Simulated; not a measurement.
**CaF2 (Fm-3m): relaxation for a chemical potential**

Aim: the relaxed structure and energy per atom of CaF2 (Fm-3m), a reference for formation energies.

Calculated with an electronic-structure code; plane-wave PAW DFT, PBEsol; relaxation of a reference phase for chemical potentials; PAW set soft_1.

### 1. Set-up

Symmetry: Fm-3m, No. 225, cubic system. Conventional cell: a = 5.516 Å, b = 5.516 Å, c = 5.516 Å, α = 90.00°, β = 90.00°, γ = 90.00°. Ca has 8 F at 2.39 Å nearest. Nearest to F lie 4 Ca at 2.39 Å. Farther neighbours and most contacts between anions are not listed.

### 2. Reference phase

Cell and atoms are relaxed together, until forces and stress fall under their thresholds.

pbesol/input.yaml

```yaml
crystal:
  lattice:
    - [0.0, 2.758026, 2.758026]
    - [2.758026, 0.0, 2.758026]
    - [2.758026, 2.758026, 0.0]
  atoms:
    - { symbol: Ca, position: [0.0, 0.0, 0.0] }
    - { symbol: F, position: [0.75, 0.75, 0.75] }
    - { symbol: F, position: [0.25, 0.25, 0.25] }
basis:
  ecutwfc: 420
  xc_grid: 2
hamiltonian:
  xc: pbesol
  pseudopotentials: { kind: paw, paw: { folder: soft_1 }, xc_functional: pbe }
kpoints:
  mp_grid: { grid: [8, 8, 8] }
scf:
  occupations: { method: fermi_dirac, width: 0.01 }
  max_iter: 150
output:
  forces: true
  stress: true
relax:
  f_tol: 0.01
  max_steps: 60
  cell: {}
checkpoint:
  write: "../pbesol.run"
  compress: false
  write_wavefunctions: false
  write_every: 100000
```

Command:

```
$ dft run input.yaml --threads 4 --pin off --max-ram 6594MiB --backend cpu --events-out ev --progress --plain --runs-dir out
```

Numbers of over 12 decimals in the logs are rounded to 6 here.

The log of the run:

```text
[... repeated set-up lines and file paths are left out, and long positions are rounded to six places ...]
Engine: dft, aarch64-unknown-linux-gnu
Pseudopotentials: kind: paw
Pseudopotential: Ca, paw, valence charge 10, recommended cutoff 420 eV (normal), soft_1/Ca.paw
Pseudopotential: F, paw, valence charge 7, recommended cutoff 420 eV (normal), soft_1/F.paw
Functional definition: PBEsol
  exchange = pbesol_x
  correlation = pbesol_c
Crystal: 3 atoms, lattice volume = 41.959 Å³
Basis set: ecut = 420 eV, 869 PW (Γ), exchange–correlation on 54×54×54 points (8 copies of the dense FFT grid, shifted against one another)
Bands: 16, of which v1, the nominal top of the filled ones, is band 12 counted from 1 (11 counted from 0)
Symmetry: 48 space group operations
Space group: Fm-3m (ITA 225), of the structure as read, at distance tolerance 3.5e-5 Å
k-points: 29 of 512
Non-local potential: Ca, projectors of the file, l = 0: 3, l = 1: 2, l = 2: 2
Non-local potential: F, projectors of the file, l = 0: 2, l = 1: 2, l = 2: 1
PAW form: soft (Blöchl's): semilocal exchange-correlation on the pseudo side does not see the compensation charge
PAW frozen core: Ca, regenerated for the run's functional, and the local potential with it (the file was generated under x = pbe(κ = 0.804, μ = 0.219515), c = pbe(β = 0.066725))
PAW frozen core: F, regenerated for the run's functional, and the local potential with it (the file was generated under x = pbe(κ = 0.804, μ = 0.219515), c = pbe(β = 0.066725))
PAW one-centre angular grid: Ca, 110 points (default); XC on 64 Gauss nodes
PAW one-centre angular grid: F, 110 points (default); XC on 64 Gauss nodes
Initial density: superposition of atomic densities (chi_scale 0.1, normalization cell, long waves kept (reshape's long-wave potential 0.00 eV rms))
Initial wavefunctions: pseudopotential atomic-orbital guess
Functional: x = pbesol(κ = 0.804, μ = 0.123457), c = pbesol(β = 0.046)
SCF iter   1: F=—  HF=-3404.191578 eV  |F-HF|=—  |Δ(HF+E_count)|=         —  Δρ=1.73e-1  dr2=1.19e1  ethr=3.10e-3  ⟨swp⟩=6.7  Hψ=2907  notcnv=0
preconditioner: auto → none  [insulator: Δε(μ)=3.916 eV  Ē_g=15.489 eV  σ=0.010 eV  W_gap=1.00  n_scr=14 (ndim 8)  ℏωp=26.9 eV  f_vac=0.000  D(μ)=0.00/eV (n_scr^D=0)  ε∞_Penn≈4.0]
SCF iter   2: F=—  HF=-3400.920086 eV  |F-HF|=—  |Δ(HF+E_count)|=    3.27e0  Δρ=4.13e-2  dr2=3.99e-1  ethr=3.10e-3  ⟨swp⟩=3.9  Hψ=1338  notcnv=0
SCF iter   3: F=—  HF=-3400.849153 eV  |F-HF|=—  |Δ(HF+E_count)|=   7.09e-2  Δρ=1.08e-2  dr2=3.03e-2  ethr=1.66e-3  ⟨swp⟩=2.2  Hψ=760  notcnv=0
SCF iter   4: F=—  HF=-3400.867671 eV  |F-HF|=—  |Δ(HF+E_count)|=   1.85e-2  Δρ=1.78e-3  dr2=1.25e-3  ethr=1.26e-4  ⟨swp⟩=2.9  Hψ=862  notcnv=0
SCF iter   5: F=—  HF=-3400.868835 eV  |F-HF|=—  |Δ(HF+E_count)|=   1.16e-3  Δρ=3.17e-4  dr2=2.44e-5  ethr=5.22e-6  ⟨swp⟩=2.4  Hψ=946  notcnv=0
SCF iter   6: F=—  HF=-3400.868692 eV  |F-HF|=—  |Δ(HF+E_count)|=   1.44e-4  Δρ=4.39e-5  dr2=8.82e-7  ethr=1.01e-7  ⟨swp⟩=2.0  Hψ=928  notcnv=0
SCF iter   7: F=-3400.868692 eV  HF=-3400.868692 eV  |F-HF|=2.15e-8  |Δ(HF+E_count)|=   3.84e-8  Δρ=8.05e-6  dr2=3.22e-8  ethr=4.17e-10  ⟨swp⟩=4.2  Hψ=1598  notcnv=0
SCF 1 converged in 7 iterations: F = -3400.868692 eV  dr2 = 3.22e-8
  greatest PAW one-centre occupation: 0.995 electrons in one spin orbital (limit 2), on the Ca atom at site 0 (counted from 0), in its partial waves of l = 0
relax step   1: F+E_penalty+E_count = -3400.86869166 eV  Δ(F+E_penalty+E_count) = +0.000e0 eV  max|allowed force component| = 8.481e-18 eV/Å  Δτ_max = 0.0000 Å  P = -4.033 GPa  Ω = 41.959 Å³  (7 SCF iters, dr2 threshold 1.00e-7 eV, accepted)
[... the SCF cycles and remarks between the steps are left out from here to the last step ...]
relax step   2: F+E_penalty+E_count = -3400.89935278 eV  Δ(F+E_penalty+E_count) = -3.066e-2 eV  max|allowed force component| = 2.814e-17 eV/Å  Δτ_max = 0.0000 Å  P = -0.492 GPa  Ω = 40.128 Å³  energy of the carried Pulay correction = +4.047e-3 eV  (6 SCF iters, dr2 threshold 3.00e-7 eV, accepted)
relax step   3: F+E_penalty+E_count = -3400.90024614 eV  Δ(F+E_penalty+E_count) = -8.934e-4 eV  max|allowed force component| = 5.166e-17 eV/Å  Δτ_max = 0.0000 Å  P = +0.038 GPa  Ω = 39.886 Å³  energy of the carried Pulay correction = +4.595e-3 eV  (5 SCF iters, dr2 threshold 3.00e-7 eV, accepted)
relax step   4: F+E_penalty+E_count = -3400.89712402 eV  Δ(F+E_penalty+E_count) = +3.122e-3 eV  max|allowed force component| = 4.626e-17 eV/Å  Δτ_max = 0.0000 Å  P = -0.163 GPa  Ω = 39.886 Å³  stress off target by 1.63e-1 GPa  SCF on the basis re-selected at this cell (its energy is not comparable with the rows above)  (6 SCF iters)
relax step   5: F+E_penalty+E_count = -3400.89732423 eV  Δ(F+E_penalty+E_count) = -2.002e-4 eV  max|allowed force component| = 4.240e-17 eV/Å  Δτ_max = 0.0000 Å  P = +0.002 GPa  Ω = 39.812 Å³  energy of the carried Pulay correction = +1.630e-4 eV  (5 SCF iters, dr2 threshold 6.66e-8 eV, accepted)
iter 1 solved again at ethr=1.18e-6 eV; its pass at ethr=3.10e-3 eV (dr2=2.82e-4 eV) is discarded
SCF iter   1: F=—  HF=-3400.897176 eV  |F-HF|=—  |Δ(HF+E_count)|=         —  Δρ=2.52e-5  dr2=4.59e-8  ethr=1.18e-6  ⟨swp⟩=2.2  Hψ=3975  notcnv=0
eigensolver tolerance schedule: the retry pair's looser diagonalisation over-reported the residual by 6147.37 of it (diagonalisation noise at an unbounded share of the residual, at the tolerance the schedule requests for it); [...]
SCF iter   2: F=—  HF=-3400.897059 eV  |F-HF|=—  |Δ(HF+E_count)|=   1.18e-4  Δρ=1.18e-5  dr2=2.24e-8  ethr=1.91e-10  ⟨swp⟩=2.9  Hψ=911  notcnv=0
SCF iter   3: F=—  HF=-3400.897059 eV  |F-HF|=—  |Δ(HF+E_count)|=   3.45e-9  Δρ=6.65e-6  dr2=2.75e-9  ethr=9.35e-11  ⟨swp⟩=2.0  Hψ=637  notcnv=0
SCF iter   4: F=—  HF=-3400.897059 eV  |F-HF|=—  |Δ(HF+E_count)|=   2.97e-9  Δρ=2.44e-6  dr2=4.39e-10  ethr=1.14e-11  ⟨swp⟩=2.0  Hψ=638  notcnv=0
SCF iter   5: F=—  HF=-3400.897059 eV  |F-HF|=—  |Δ(HF+E_count)|=  4.58e-10  Δρ=7.27e-7  dr2=4.82e-11  ethr=1.83e-12  ⟨swp⟩=2.9  Hψ=805  notcnv=0
SCF iter   6: F=-3400.897059 eV  HF=-3400.897059 eV  |F-HF|=9.55e-12  |Δ(HF+E_count)|=  6.00e-11  Δρ=2.24e-7  dr2=5.39e-12  ethr=1.00e-12  ⟨swp⟩=5.0  Hψ=1768  notcnv=0
SCF 6 converged in 6 iterations: F = -3400.897059 eV  dr2 = 5.39e-12
relax step   6: F+E_penalty+E_count = -3400.89705855 eV  Δ(F+E_penalty+E_count) = +2.657e-4 eV  max|allowed force component| = 4.857e-17 eV/Å  Δτ_max = 0.0000 Å  P = -0.005 GPa  Ω = 39.812 Å³  stress off target by 4.65e-3 GPa  SCF on the basis re-selected at this cell (its energy is not comparable with the rows above)  (6 SCF iters)
basis re-selected at this cell: Δ(F+E_penalty+E_count) = +2.657e-4 eV, ΔP = -0.007 GPa vs the last step (what re-selecting the basis moved, of the pressure what is left beyond the Pulay correction that the steps carried, after the strain that the cell walked [...]
SCF converged after 6 iterations
Free energy (F): -3400.897059 eV
Harris-Foulkes:  -3400.897059 eV  (|F-HF|=9.55e-12)
Internal energy: -3400.897059 eV  (E = F + TS)
E sigma→0 (E₀):  -3400.897059 eV
Fermi energy:    7.069475 eV
--- Per-component energies (eV) ---
  E_band       = -182.007177
  E_kinetic    = 650.894125
  E_local      = -1779.056209  (includes V_loc(G=0)·N_el)
  E_nonlocal   = 265.959705
  E_hartree    = 627.024013
  E_xc         = -280.101628
  E_vxc        = -356.168966  (∫ρ·V_xc dr)
  E_paw        = -1239.868444  (= ΣΔE_a)
  E_vpaw       = -217.685227  (= ΣTr[D̂ρ^β])
  E_aug_tail   = 0.001394  (compensation charges beyond the density's cutoff)
  E_ewald      = -1645.953693
  E_core_change = 0.203680  (= ΣΔE_core)
  E_smearing   = -0.000000  (= −TS)
  E_closure    = -0.000000  (closes the sum)
  Σ components = -3400.897059   (vs F -3400.897059, Δ=0.00e0)
--- Forces (eV/Å), atoms counted from 1 ---
  atom   1  Ca    -0.00000000     0.00000000    -0.00000000
  atom   2  F     -0.00000000    -0.00000000    -0.00000000
  atom   3  F      0.00000000     0.00000000     0.00000000
  max |Σ_I F_I| component: 6.94e-18 eV/Å
--- Stress (GPa, compression-positive) ---
       -0.004654      -0.000000      -0.000000
       -0.000000      -0.004654      -0.000000
       -0.000000       0.000000      -0.004654
  P = ⅓ Tr σ = -0.0047 GPa (-0.047 kbar)
--- Relaxed structure (4 steps of the walk, 4 accepted, 2 SCFs on fresh bases) ---
  F+E_penalty+E_count = -3400.89705855 eV   max|allowed force component| = 4.857e-17 eV/Å   (the final SCF, on the basis selected at the relaxed cell)
  cell:  # Å, volume = 39.8118 Å³
    - [0, 2.710155, 2.710155]
    - [2.710155, 0, 2.710155]
    - [2.710155, 2.710155, 0]
  atoms:
    - { symbol: Ca, position: [0, 0, 0] }
    - { symbol: F, position: [0.750000, 0.750000, 0.750000] }
    - { symbol: F, position: [0.250000, 0.250000, 0.250000] }
```

Elapsed: 2.6 s, on 4 threads of Arm Neoverse V2, shared host; peak memory 0.29 GiB.

Step by step:

```
step  energy less that of the first step (eV)  largest force component (eV/Å)  pressure (GPa)  volume (Å³)
   1                                   0.0000                          0.0000           -4.03        41.96
   2                                  -0.0307                          0.0000           -0.49        40.13
   3                                  -0.0316                          0.0000            0.04        39.89
   4                                  -0.0284                          0.0000           -0.16        39.89
   5                                  -0.0286                          0.0000            0.00        39.81
  6*                                  -0.0284                          0.0000            0.00        39.81
```

Relaxation steps marked * repeat the geometry before them on a plane-wave basis chosen anew for their cell, so energy and pressure can jump there. The log counts 2 steps on a newly chosen plane-wave basis, not all of them marked here; energy and pressure can jump at such steps.

The run keeps the 48 symmetry operations that it works with, so distortions that break them were not tested.

```csv
"conventional cell, symmetrised",before,after,change
a (Å),5.516,5.420,-1.7 %
b (Å),5.516,5.420,-1.7 %
c (Å),5.516,5.420,-1.7 %
volume (Å³/atom),13.99,13.27,-5.1 %
```

Final coordinates:

```xyz
3
Lattice="0.0000 2.7102 2.7102 2.7102 0.0000 2.7102 2.7102 2.7102 0.0000" Properties=species:S:1:pos:R:3 pbc="T T T"
Ca    0.0000    0.0000    0.0000
F     4.0652    4.0652    4.0652
F     1.3551    1.3551    1.3551
```

Numbers from this step:

| Item | Value |
| --- | --- |
| energy per atom on the program's zero | -1133.6324 eV |

The relaxation ends with a pressure of 0.00 GPa.

### 3. Summary of results

```yaml
formation_energy_from_ca_fcc_and_f_f2_molecule: -3.955 eV/atom
volume_per_atom_start_and_end: 13.99 and 13.27 Å³
cell_vectors_at_the_end_lengths: 3.833, 3.833, 3.833 Å
```

What this shows: The cell shrank by 5.1 % in volume. The energy per atom is on the program's own zero and has a meaning only in differences between runs alike.

[Logs are printed without paths, hosts, clocks, repeated set-up lines and the standing remarks that a program may print on its own settings, such as how far it seeks lower states.]

[Elemental Th, Pa, Ac and Ra were run at their measured lattice, without relaxation.]

[Hosts, paths, dates, database ids (printed as entryN), source tags and the programs' standing remarks are cut or masked in the printed files.]
